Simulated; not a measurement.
# Se_O (−1) in a 54-atom cell of MgO (Fm-3m), part 2 of 2

Wanted: the geometry of Se_O at charge −1 in MgO (Fm-3m), and the states that it brings. We take a cell of 54 host atoms with 1 O taken out and 1 Se put in.

Plane-wave PAW DFT, r2SCAN; relaxation and single points of a defect supercell at fixed charge in a uniform background.

So far: The structure; Geometry, r2SCAN.

## (3) Single point on the relaxed structure

Level of this step: plane-wave PAW DFT, r2SCAN; single point of a charged defect supercell on the structure relaxed with r2SCAN; PAW set soft_1.

Defect states can disperse in a cell of this size, so the energy is taken again at a 2×2×2 shifted mesh, on the relaxed structure. This run also reports how far each state near the gap is spread, and the spin density at the nuclei.

The sampling is now a 2×2×2 shifted mesh.

qm1_M1.point/input.yaml reads:

```yaml
crystal:
  checkpoint: "../qm1_M1.relax.run"
  host: checkpoint
total_charge: -1
basis:
  ecutwfc: 500
  xc_grid: 2
hamiltonian:
  xc: r2scan
  pseudopotentials: { kind: paw, paw: { folder: soft_1 } }
kpoints:
  mp_grid: { grid: [2, 2, 2], shift: [0.5, 0.5, 0.5] }
magnetization:
  spin_polarized: true
  initial_magnetization: 1
  spin_locking: { lock_magnetization: hard }
scf:
  occupations: { method: fermi_dirac, width: 0.01 }
  max_iter: 100
output:
  forces: true
  eigenvalues: true
  charged_corrections:
    epsilon: 3.24
    static_epsilon: 10.37
    defect_position: [0.5, 0.5, 0.5]
  eigenstates: { localisation: true }
  populations: true
  efg: {}
  band_densities: [{ bands: [v1, v1] }, { bands: [c1, c1] }]
  write_density: true
  write_potential: true
  volumetric_format: npy
  elf: true
checkpoint:
  read: "../qm1_M1.relax.run"
  write: "../qm1_M1.point.run"
  compress: false
  write_wavefunctions: false
  write_every: 100000
```

Started as:

```console
> dft run input.yaml --threads 4 --pin off --max-ram 7536MiB --backend cpu --events-out ev --progress --plain --runs-dir out
```

Numbers of over 12 decimals in the logs are rounded to 6 here.

Output:

```text
[...]
crystal.checkpoint: the structure is that of <dir>, a `relax` run, at its step 7: its result, under r2scan at a charge of -1 e; 54 atoms read, 0 with a starting moment; crystal.structure_sha256 for this input is
[...]
Crystal: 54 atoms, lattice volume = 502.776 Å³
Basis set: ecut = 500 eV, 12675 PW (Γ), exchange–correlation on 144×144×144 points (8 copies of the dense FFT grid, shifted against one another)
Bands: 276, of which v1, the nominal top of the filled ones, is band 222 counted from 1 (221 counted from 0)
Symmetry: 1 space group operations
[...]
k-points: 4 of 8 (time reversal used)
[...]
Stability of the state it starts from, as read at its close in the collinear treatment: not read, because the mixer in use, unlike msr1, does not test its closes by its own steps (another_mixer); its run was given moments
Starting moments: Σ|m| = 1 μB on 54 of 54 sites; this step starts from the density that it was given
[...]
SCF iter   8: F=-72343.996271 eV  HF=-72343.996271 eV  |F-HF|=1.27e-8  |Δ(HF+E_count)|=   3.66e-7  Δρ=2.30e-6 (↑2.30e-6 ↓2.30e-6)  dr2=8.11e-8  dr2_τ=1.22e-9  dr2_m=3.76e-10  M=1.000 μB ∫|m|=1.017 μB  ethr=2.26e-11  ⟨swp⟩=8.4  Hψ=14461  notcnv=0
SCF 1 converged in 8 iterations: F = -72343.996271 eV  dr2 = 8.11e-8
[...]
this state was not tested for a lower state beside it, because the mixer in use, unlike msr1, does not test its closes by its own steps (another_mixer; see scf.mixing.algorithm and scf.lower_state_search)
SCF converged after 8 iterations
Magnetization: 1.0000 μB (222.0000 up, 221.0000 down)
Absolute magnetization: 1.0167 μB (∫|ρ↑−ρ↓|, with the PAW one-centre terms)
[...]
Per-site moments (μB) at R_I (Å): [(0.00467616, 0.849420), (0.012393, 0.866419), (0.00556254, 0.849419), [... 51 left out ...]
Free energy (F): -72343.996271 eV
[...]
Internal energy: -72343.996271 eV  (E = F + TS)
E sigma→0 (E₀):  -72343.996271 eV
Fermi energy:    14.767506 (↑ 15.499740, ↓ 11.675686) eV
[...]
--- Forces (eV/Å), atoms counted from 1 ---
  atom   1  Mg     0.00004255     0.00002032     0.00062581
  atom   2  O      0.00015422     0.00341590     0.00138169
  [... 13 atoms left out ...]
  atom  16  O     -0.00088275     0.00213555    -0.00049313
  [... 11 atoms left out ...]
  atom  28  Se    -0.00088750     0.00022649    -0.00031140
  atom  29  Mg     0.00407532     0.00304447     0.01255595
  [... 2 atoms left out ...]
  atom  32  O      0.00005639    -0.00232524     0.00265949
  atom  33  Mg     0.00417930     0.01008227    -0.00001108
  atom  34  O      0.00764932     0.00349022     0.00661647
  atom  35  Mg    -0.01022161    -0.00269029    -0.00588981
  [... 9 atoms left out ...]
  atom  45  Mg     0.00994949     0.00371721     0.00147570
  [... 1 atom left out ...]
  atom  47  Mg    -0.00054511    -0.00977015    -0.00553995
  [... 3 atoms left out ...]
  atom  51  Mg    -0.00104076    -0.00319747    -0.00690548
  [... 3 atoms left out ...]
  max |Σ_I F_I| component: 4.89e-2 eV/Å
--- PAW observables at the nuclei: V_zz in 10²¹ V/m², potentials from the cell's mean, atoms counted from 1 ---
  [... 30 lines on atoms farther from the defect left out ...]
  atom  16  O  V_zz =    -2.084460   η = 0.5839   by run symmetry: allowed
            electrostatic potential = -624.919443 V   contact ρ = 2154.050470 e/Å³   contact ρ_s (e/Å³): all electrons +0.761776, valence +0.738663
  [... 22 lines on atoms farther from the defect left out ...]
  atom  28  Se V_zz =    +0.275551   η = 0.0127   by run symmetry: allowed
[...]
atom  29  Mg V_zz =    -2.276508   η = 0.0075   by run symmetry: allowed
[...]
atom  32  O  V_zz =    -2.084569   η = 0.5827   by run symmetry: allowed
[...]
atom  33  Mg V_zz =    -2.270999   η = 0.0076   by run symmetry: allowed
[...]
atom  34  O  V_zz =    -2.015527   η = 0.5588   by run symmetry: allowed
[...]
atom  35  Mg V_zz =    -2.274706   η = 0.0073   by run symmetry: allowed
[...]
atom  45  Mg V_zz =    -2.266272   η = 0.0076   by run symmetry: allowed
[...]
atom  47  Mg V_zz =    -2.270466   η = 0.0074   by run symmetry: allowed
[...]
atom  51  Mg V_zz =    -2.264352   η = 0.0074   by run symmetry: allowed
[...]
--- Charged-cell corrections in eV (Makov–Payne, q = -1.000 e, ε = 3.240 of the electrons, 10.370 with the ions) ---
[...]
E_corr1          = +0.807157  (monopole, q²α_M/2εL)
  F Makov-Payne    = n/a  (the rows are of the electrons' constant alone; dft place-levels tells what screens the charge)
[...]
--- Band table (eV; the first three rows and the last of 8) ---
[...]
[... further k-points left out ...]
--- Löwdin populations: 54 sites ---
  site symbol       q [e]    m [muB]
     0     Mg      8.4472     0.0238
     1      O      7.4370     0.0158
  [... 13 atoms left out ...]
    15      O      7.4386     0.0131
  [... 11 atoms left out ...]
    27     Se     17.4213     0.0182
    28     Mg      8.4557     0.0143
  [... 2 atoms left out ...]
    31      O      7.4386     0.0131
    32     Mg      8.4556     0.0143
    33      O      7.4387     0.0135
    34     Mg      8.4557     0.0143
  [... 9 atoms left out ...]
    44     Mg      8.4556     0.0143
  [... 1 atom left out ...]
    46     Mg      8.4556     0.0143
  [... 3 atoms left out ...]
    50     Mg      8.4556     0.0143
  [... 3 atoms left out ...]
  spilling = 0.008519 (of n_electrons = 443.000000)
--- Band densities, each state counted as filled ---
  window                                       electrons  max residual (eV)  cut levels
  bands: [v1, v1]                    1.000000 + 1.000000             2.8e-5           0
  bands: [c1, c1]                    1.000000 + 1.000000             4.9e-5           0
```

Wall time 2.8 min (4 threads of Arm Neoverse V1, shared host); peak memory 4 GiB.

Under r2SCAN at a 2×2×2 shifted mesh the largest force component on this structure is 0.01 eV/Å.

From eigenstates.tsv, first k-point; energies on the run's zero. The participation number counts the atoms that a state is spread over, of 54; bands count from 0.

```tsv
spin	band	energy (eV)	occupation	participation	largest share on	share
down	215	7.697	1.00	18.6	O54	0.10
down	216	7.875	1.00	25.8	O8	0.06
down	217	7.875	1.00	25.8	O20	0.06
down	218	8.720	1.00	5.1	Se28	0.41
down	219	8.990	1.00	5.5	Se28	0.37
down	220	8.991	1.00	5.5	Se28	0.37
down	221	14.354	0.00	53.0	O6	0.02
down	222	16.188	0.00	53.2	O2	0.03
down	223	16.658	0.00	48.2	Se28	0.04
down	224	16.748	0.00	45.6	Se28	0.05
down	225	16.748	0.00	45.6	Se28	0.05
up	216	7.844	1.00	25.7	O8	0.06
up	217	7.844	1.00	25.8	O20	0.06
up	218	8.704	1.00	5.1	Se28	0.41
up	219	8.971	1.00	5.4	Se28	0.38
up	220	8.972	1.00	5.4	Se28	0.38
up	221	14.257	1.00	53.0	O6	0.02
up	222	16.100	0.00	53.2	O2	0.03
up	223	16.575	0.00	48.8	Se28	0.04
up	224	16.668	0.00	47.6	Se28	0.04
up	225	16.668	0.00	47.6	Se28	0.04
up	226	16.857	0.00	47.1	O18	0.04
```

Valence electrons by atom (Löwdin), nearest atoms first, with the excess over far atoms of the same element, which can also hold differences between inequivalent host sites (the log counts sites from 0):

```tsv
atom	distance from the centre (Å)	electrons	excess
Se28	0.02	17.421	-
Mg33	2.30	8.456	-0.005
Mg51	2.30	8.456	-0.005
Mg35	2.30	8.456	-0.005
Mg45	2.32	8.456	-0.005
Mg29	2.32	8.456	-0.005
Mg47	2.32	8.456	-0.005
O32	3.01	7.439	0.000
```

The atoms' spheres hold 0.44 of the 1 μB, none over 0.02 μB.

Contact couplings A = (2/3) μ0 ge μB gN μN ρs / (2S h), for each element's most abundant magnetic isotope:

```tsv
atom	isotope	distance from the centre (Å)	contact spin density (e/Å³)	A (MHz)
Se28	77Se	0.02	1.14	144.1
O6	17O	4.26	1.10	-99.2
O38	17O	4.26	1.10	-99.2
O14	17O	4.24	1.10	-99.2
O18	17O	4.25	1.10	-99.1
O42	17O	4.26	1.10	-99.1
O50	17O	4.24	1.10	-99.1
O2	17O	5.14	1.02	-91.3
O54	17O	5.14	1.02	-91.2
O36	17O	5.14	0.970	-87.2
```

Spin density in the ac plane at fractional y = 0.500, through the centre, with atoms of O and Se within 0.45 Å of it.

Ten even steps from '_' (-0.26 × 1e-2 e/Å³) to '@' (3.01 × 1e-2 e/Å³), each cell a mean:
```
________............________..........__..........
____....__..........__....____......__....__......
..__::**==............==**::__......__::++--......
..__..**##::__......__--%%**..__....__::%%%%::__..
....__::==--..__....__..--==::__........==##==....
......__....______..____......__..........::::____
..........______________________..........______..
............__________________....................
..............________________....................
______..____________......______________..____....
____::==::__________..........________..==--..__..
____::####::________....____..________..++%%==..__
____..--**--..________..____....________::**++..__
....____....____________........__________..::..__
........________....______......______....________
....................__________________............
....____............____________________..........
..____..__..........________________________......
..__..==--............::::..__....____..::..__....
..__..**@@==........__==##==..__....__..++**::__..
....__::##**..__....__::**##::__......__--%%++..__
......__..::..__......__::--..__..........::--..__
........________......__________..........________
__....................________................____
```
Columns run along a (8.9 Å), rows up along c (8.9 Å). Atoms in or near the plane, at fractional coordinates: O at (0.17, 0.17), O at (0.16, 0.50), O at (0.16, 0.84), O at (0.50, 0.16), Se at (0.50, 0.50), O at (0.50, 0.84), O at (0.84, 0.16), O at (0.84, 0.50), O at (0.83, 0.83).

ELF of down spins in the ac plane at fractional y = 0.500, through the centre, with atoms of O and Se within 0.45 Å of it. It is the smooth field of the valence electrons, not physical close to the nuclei.

Ten even steps from '_' (0.04) to '@' (0.81), each cell a mean:
```
..++##**--________--**##==..______::++**++::______
--%%@@@@@@**..__..**@@@@@@##--____==%%@@@@%%==____
--%%@@%%%%@@**....**@@@@%%@@%%--__==@@@@%%@@%%==__
..##@@##==@@@@==__==@@%%++**@@**..::%%@@****@@%%::
__--%%@@##@@@@**....**@@%%##@@%%--..++@@%%**@@@@++
..__==%%@@@@@@**..__..++%%@@@@%%==__..++@@@@@@@@**
______--**##**--____....--**##**--____..==##%%##==
____..____....__..==**++::......______..__..::::..
..==**++--____..++%%@@@@%%**::____::++**++::______
--%%@@@@%%++....##@@@@@@@@@@%%--__--%%@@@@%%++..__
--%%@@%%@@@@==..++@@@@++==##@@##::::%%@@%%@@@@++__
..##@@##++@@%%::--%%@@==__::%%@@++..**@@**++@@%%--
__--%%@@**%%@@++..**@@##--::**@@%%::--%%@@**%%@@**
..__==%%@@@@@@**..::##@@%%##%%@@@@==..==%%@@@@@@##
______--**%%%%++..__::**@@@@@@@@%%==____==##%%%%++
________..::--..______..--**%%%%++..______..----..
..==**++--________--++==::..::::....::++==::______
--##@@@@@@**..__..**@@@@%%++..____::**@@@@%%==____
::%%@@@@%%@@**....**@@@@@@@@##::__--%%@@@@@@%%==__
..**@@##==%%@@==..==@@%%++##@@**..::##@@**++@@%%--
__--%%@@##%%@@##....##@@####@@%%--__++@@%%**%%@@**
..__==%%@@@@@@##::__--##@@@@@@@@==__..++@@@@@@@@##
______::**%%%%++..____::**%%%%##--____..==##%%%%++
____..__..::--..____......::----..____..__..----..
```
Columns run along a (8.9 Å), rows up along c (8.9 Å). Atoms in or near the plane, at fractional coordinates: O at (0.17, 0.17), O at (0.16, 0.50), O at (0.16, 0.84), O at (0.50, 0.16), Se at (0.50, 0.50), O at (0.50, 0.84), O at (0.84, 0.16), O at (0.84, 0.50), O at (0.83, 0.83).

Electrostatic potential energy in the ac plane at fractional y = 0.500, through the centre, with atoms of O and Se within 0.45 Å of it. With pseudopotentials it is smooth inside the atoms' cores, unlike the true potential.

Ten even steps from '0' (-29 eV) to '9' (12 eV), each cell a mean:
```
9999999999999999999999999
9976899999867999999779999
9941179999711489998313899
9950028999820059999300399
9983016999961039999720179
9998658999997569999974489
9999999999999999999999999
9999999999999999999999999
9999999999878999999999999
9987899998555799999879999
9941279997588669999413799
9950028998589967999400289
9983016999769976999820169
9998547999976656899985479
9999999999998667999999999
9999999999999999999999999
9999999999999999999999999
9987899999988999999889999
9951279999722699999413899
9950017999710169999400389
9983005999940039999710179
9998547999995349999974379
9999999999999999999999999
9999999999999999999999999
```
Columns run along a (8.9 Å; values clipped at the 3rd and 97th percentile), rows up along c (8.9 Å). Atoms in or near the plane, at fractional coordinates: O at (0.17, 0.17), O at (0.16, 0.50), O at (0.16, 0.84), O at (0.50, 0.16), Se at (0.50, 0.50), O at (0.50, 0.84), O at (0.84, 0.16), O at (0.84, 0.50), O at (0.83, 0.83).

From the caveats of place-levels on the r2SCAN run of this state at a 2×2×2 shifted mesh, each cut to its opening words:

- charge −1 (1 μB): it parts from the run at its places by a charge that spreads by about 2.5 Å along one vector (1.3 Å or more is wide), by its potential at epsilon 3.24, taken [...]
- charge −1 (1 μB): a band-filling correction moves a carrier to the host's band edge, which changes its energy by -1.336 eV
- charge −1 (1 μB): its alignment with the host at atomic sites is doubtful: the cell is too small to show whether the defect's potential has decayed: take a larger one
- charge −1 (1 μB): its moments are held at its close (magnetization.spin_locking), by a field of 0.413 eV a Bohr magneton, and its energy and levels are of the state that this [...]
- charge −1 (1 μB): flagged: stability check not made

## (4) Summary of results

```
charge                                                                 : −1
total moment                                                           : 1.00 μB, locked in the input
energy gained in the first finished relaxation of this state as set up : 3.83 eV, from the randomly displaced start
largest displacement from the ideal sites                              : 0.21 Å
neighbours of Se28                                                     : Mg 2.31, Mg 2.31, Mg 2.31, Mg 2.31, Mg 2.31, Mg 2.31 Å
move of Se28 off its site                                              : 0.00 Å
states at the filling edge                                             : highest filled above lowest empty
```

What this shows: At charge −1 the cell relaxes by 3.83 eV from its start (a figure that depends in part on that start) in its first finished relaxation; after the last one (r2SCAN) atoms stand up to 0.21 Å from the ideal sites. place-levels (r2SCAN) holds charge −1 at 1 μB, and puts (0/−1) at 5.72 eV (with band filling) above the valence top, with a gap of 5.68 eV. The energy fell by 3.833 eV from the randomly displaced start; against the sites as typed, Mg29 ends farthest off, by 0.21 Å, once the mean shift is taken out. Against a neutral run at the same places, place-levels reads the difference in charge as wide (2.47 Å where it is widest against the cell, wide from 1.26 Å); the carrier so read can be that of either run. Under r2SCAN at a 2×2×2 shifted mesh, the highest filled level lies above the lowest empty one, over k-points or spin channels, under a smearing of 0.01 eV. Under r2SCAN at a 2×2×2 shifted mesh, the place-levels run that reads this state adds a band-filling term of -1.34 eV, which it does where it finds carriers beyond a band edge of the host. Under r2SCAN the spin or a carrier reads as spread out; as far as it is, those hyperfine couplings shrink as the cell grows and aren't those of a centre alone. What this leaves open: the images are only 8.9 Å apart; r2SCAN makes the gap too small and tends to spread out bound carriers.

[Logs are printed without paths, hosts, clocks, repeated set-up lines and the standing remarks that a program may print on its own settings, such as how far it seeks lower states.]

[Hosts, paths, dates, database ids (printed as entryN), source tags and the programs' standing remarks are cut or masked in the printed files.]

[A defect's name tells the site on which it was built; relaxed atoms can leave that site.]

[For some hosts the program warned that the k-mesh of the response run may be too coarse for force constants and the static dielectric constant; such warnings are not shown here.]
